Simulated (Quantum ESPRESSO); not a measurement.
# LiH (Fm-3m): potentials for phonons, part 3 of 3

Wanted: the same phonon run on LiH (Fm-3m) at several levels.

Quantum ESPRESSO 7.5; DFT LDA, scalar-relativistic, plane waves, PseudoDojo norm-conserving pseudopotentials.

So far, mean static dielectric tensor (ions relaxed, fixed cell): step 6 (zone-centre analysis) 14.4. The relaxed cell has a = 3.905 Å (conventional setting).

The database entry behind the starting cell differs from later determinations by our own check (the deuteride, about 0.2 % short), so it need not match the best structure at ambient conditions.

### 10. Linear response at Γ, LDA, JTH PAW

Level of this step: DFT LDA, scalar-relativistic, plane waves, JTH PAW pseudopotentials (Quantum ESPRESSO).

It starts from a fresh copy of the ground state of step 9.

ph.in reads:

```
phonons
 &inputph
    prefix='x',
    outdir='./tmp',
    fildyn='g.dyn',
    tr2_ph=1.0d-18,
    epsil=.true.,
 /
0.000000000000 0.000000000000 0.000000000000
```

On the command line:

```sh
OMP_NUM_THREADS=1 mpirun -n 4 ph.x -nk 4 -in ph.in > ph.out
```

Log:

```text
[banners, grids, parts of the stress and lines that vanish by symmetry left out]
[banner, memory and clock lines left out]
Program PHONON v.7.5

[...]
Exchange-correlation= PW
                           (   1   4   0   0   0   0   0)
[...]
kinetic-energy cut-off    =      50.0000  Ry
     charge density cut-off    =     250.0000  Ry
     convergence threshold     =      1.0E-18
[...]
Exchange-correlation= PW
                           (   1   4   0   0   0   0   0)
[...]
q = (   0.0000000   0.0000000   0.0000000 )
     49 Sym.Ops. (with q -> -q+G )
     G cutoff =  172.4012  (   6735 G-vectors)     FFT grid: ( 27, 27, 27)
     G cutoff =  137.9209  (   4813 G-vectors)  smooth grid: ( 24, 24, 24)
     number of k points=    72
[...]
Mode symmetry, O_h (m-3m)  point group:
[...]
Dielectric constant
[...]
End of electric fields calculation
          Dielectric constant in cartesian axis
[...]
Ey  (       -0.00000        1.01540       -0.00000 )
      Ez  (        0.00000       -0.00000        1.01540 )
           atom    2  H     Mean Z*:       -1.02934
      Ex  (       -1.02934        0.00000       -0.00000 )
      Ey  (        0.00000       -1.02934        0.00000 )
      Ez  (       -0.00000        0.00000       -1.02934 )
          Effective charges Sum: Mean:       -0.01394
[...]
Effective charges (d Force / dE) in cartesian axis with asr applied:
           atom    1  Li    Mean Z*:        1.02237
[...]
atom    2  H     Mean Z*:       -1.02237
[...]
q = (    0.000000000   0.000000000   0.000000000 )
[...]
freq (    1) =       0.062767 [THz] =       2.093682 [cm-1]
     freq (    2) =       0.062767 [THz] =       2.093682 [cm-1]
     freq (    3) =       0.062767 [THz] =       2.093682 [cm-1]
     freq (    4) =      19.562818 [THz] =     652.545367 [cm-1]
     freq (    5) =      19.562818 [THz] =     652.545367 [cm-1]
     freq (    6) =      19.562818 [THz] =     652.545367 [cm-1]
[...]
Mode symmetry, O_h (m-3m)  point group:
     freq (   1-   3) =          2.1  [cm-1]   --> T_1u G_15  G_4- I
     freq (   4-   6) =        652.5  [cm-1]   --> T_1u G_15  G_4- I
```

Run time: 10 s. Hardware: 4 MPI ranks of Arm Neoverse V1, shared host; 40 s of CPU time.

This step gave:

```yaml
miss_of_the_charge_sum_rule: 0.01394 e
largest_acoustic_frequency_at_the_zone_centre_before_the_sum_rule: 2.09 cm⁻¹
highest_optical_zone_centre_mode_no_lo_to_term: 652.5 cm⁻¹
lowest_optical_zone_centre_mode: 652.5 cm⁻¹
mean_high_frequency_dielectric_constant: 5.045
largest_born_charge_in_size_third_of_the_trace: 1.029 e
```

Born charge (rows field, columns displacement), before the sum rule (e), principal values of the symmetric part by kind of site:

```csv
atom,atoms with these values,low,middle,high,mean
Li1,1,1.02,1.02,1.02,1.02
H2,1,-1.03,-1.03,-1.03,-1.03
```

In full for H2:

```
-1.03  0.00  0.00
 0.00 -1.03  0.00
 0.00  0.00 -1.03
```

The acoustic modes at Γ come out as far as 2.1 cm⁻¹ from zero, where they should vanish, a small numerical error; the Born charges miss their sum rule by 0.014 e, which is good.

### 11. Zone-centre analysis, LDA, JTH PAW

dynmat.in reads:

```
 &input
    fildyn='g.dyn',
    asr='simple',
    fileig='dynmat.eig',
    lperm=.true.,
 /
```

On the command line:

```sh
dynmat.x -in dynmat.in > dynmat.out
```

Log:

```text
[banners, grids, parts of the stress and lines that vanish by symmetry left out]
[banner, memory and clock lines left out]
Program DYNMAT v.7.5

     Reading Dynamical Matrix from file g.dyn
     ...Force constants read
     ...epsilon and Z* read
     A direction for q was not specified:TO-LO splitting will be absent

     Polarizability (A^3 units)
     multiply by 0.425814 for Clausius-Mossotti correction
         4.791500    0.000000   -0.000000
         0.000000    4.791500   -0.000000
[...]
IR activities are in (D/A)^2/amu units

# mode   [cm-1]    [THz]      IR
    1     -0.00   -0.0000    0.0000
    2      0.00    0.0000    0.0000
    3      0.00    0.0000    0.0000
    4    652.55   19.5630   27.3984
    5    652.55   19.5630   27.3984
    6    652.55   19.5630   27.3984

Electronic dielectric permittivity tensor (relative, adimensional)
[...]
... with zone-center polar mode contributions
[...]
0.000000   14.265077    0.000000
         0.000000   -0.000000   14.265077
```

Wall time 0.45 s (1 thread).

Read from the output:

| Quantity | Value |
| --- | --- |
| mean static dielectric constant | 14.27 |

Unit eigenvectors of the mass-weighted matrix after the sum rule; no LO-TO term. The modes at Γ (shares of kinetic energy by element, %):

```csv
mode,frequency (cm⁻¹),symmetry,Li %,H %
1,0.0,acoustic,87,13
2,0.0,acoustic,87,13
3,0.0,acoustic,87,13
4,652.6,T1u,13,87
5,652.6,T1u,13,87
6,652.6,T1u,13,87
```

With LDA and JTH PAW the highest optical mode lies at 653 cm⁻¹, +0.8 % from the first level, in a cell 0.3 % smaller.

### 12. All levels side by side

Simple sum rule. Levels:

```csv
functional,potentials,ecutwfc (Ry),k mesh,volume (Å³/atom),pressure (GPa),gap (eV),optical mode 1 (cm⁻¹),optical mode 2 (cm⁻¹),optical mode 3 (cm⁻¹),mean ε∞,CPU time (s)
LDA,PseudoDojo norm-conserving,74,12x12x12,7.468,-0.04,2.544,647.5,647.5,647.5,5.01,59.3
LDA,JTH PAW,50,12x12x12,7.442,-0.01,2.52,652.5,652.5,652.5,5.045,45.8
```

### 13. What came out

| Item | Value |
| --- | --- |
| space group after relaxation | Fm-3m |
| volume per atom | 7.47 Å³ |
| gap on the k-mesh | 2.54 eV |
| highest optical zone-centre mode (no LO-TO term) | 647.5 cm⁻¹ |
| highest mode moved by the LO-TO term | 1099 cm⁻¹ |
| mean high-frequency dielectric constant | 5.01 |
| largest Born charge in size (third of the trace) | 1.03 e |
| mean static dielectric constant | 14.4 |
| imaginary optical modes at the zone centre, first level (no q mesh in this session) | none |
| highest listed optical mode, LDA with PseudoDojo NC | 647.5 cm⁻¹ |
| highest listed optical mode, LDA with JTH PAW | 652.5 cm⁻¹ |

In words: Counted from their means, the levels span 0.3 % in volume and 0.8 % in the highest listed mode, with one functional throughout. Left out of this account: PBE+D3(BJ) with GBRV ultrasoft, since it is gradient-corrected and no frozen-mode check or second program bears its response out; PBE with PseudoDojo NC, since it is gradient-corrected and no frozen-mode check or second program bears its response out; Wu-Cohen GGA with GBRV ultrasoft, since it is gradient-corrected and no frozen-mode check or second program bears its response out; vdW-DF-cx with GBRV ultrasoft, since it is gradient-corrected and no frozen-mode check or second program bears its response out. What is said of the levels holds for those shown. At the LDA level the optical modes of LiH (Fm-3m) at the zone centre (no LO-TO term) lie at 648 cm⁻¹. Along the directions run, the highest mode that the macroscopic field moves lies at 1099 cm⁻¹. Lattice motion raises the mean dielectric constant from 5.010 to 14.43. The Lyddane-Sachs-Teller relation holds: (ωLO/ωTO)² is 2.88 and ε₀/ε∞ is 2.88. These are harmonic frequencies at zero temperature: anharmonic shifts and linewidths and thermal expansion are left out.

[Host names and launcher messages were left out of these logs when they were recorded.]

[Logs are printed without paths, hosts, clocks, repeated set-up lines and the standing remarks that a program may print on its own settings, such as how far it seeks lower states.]

[Hosts, paths, dates, database ids (printed as entryN), source tags and the programs' standing remarks are cut or masked in the printed files.]
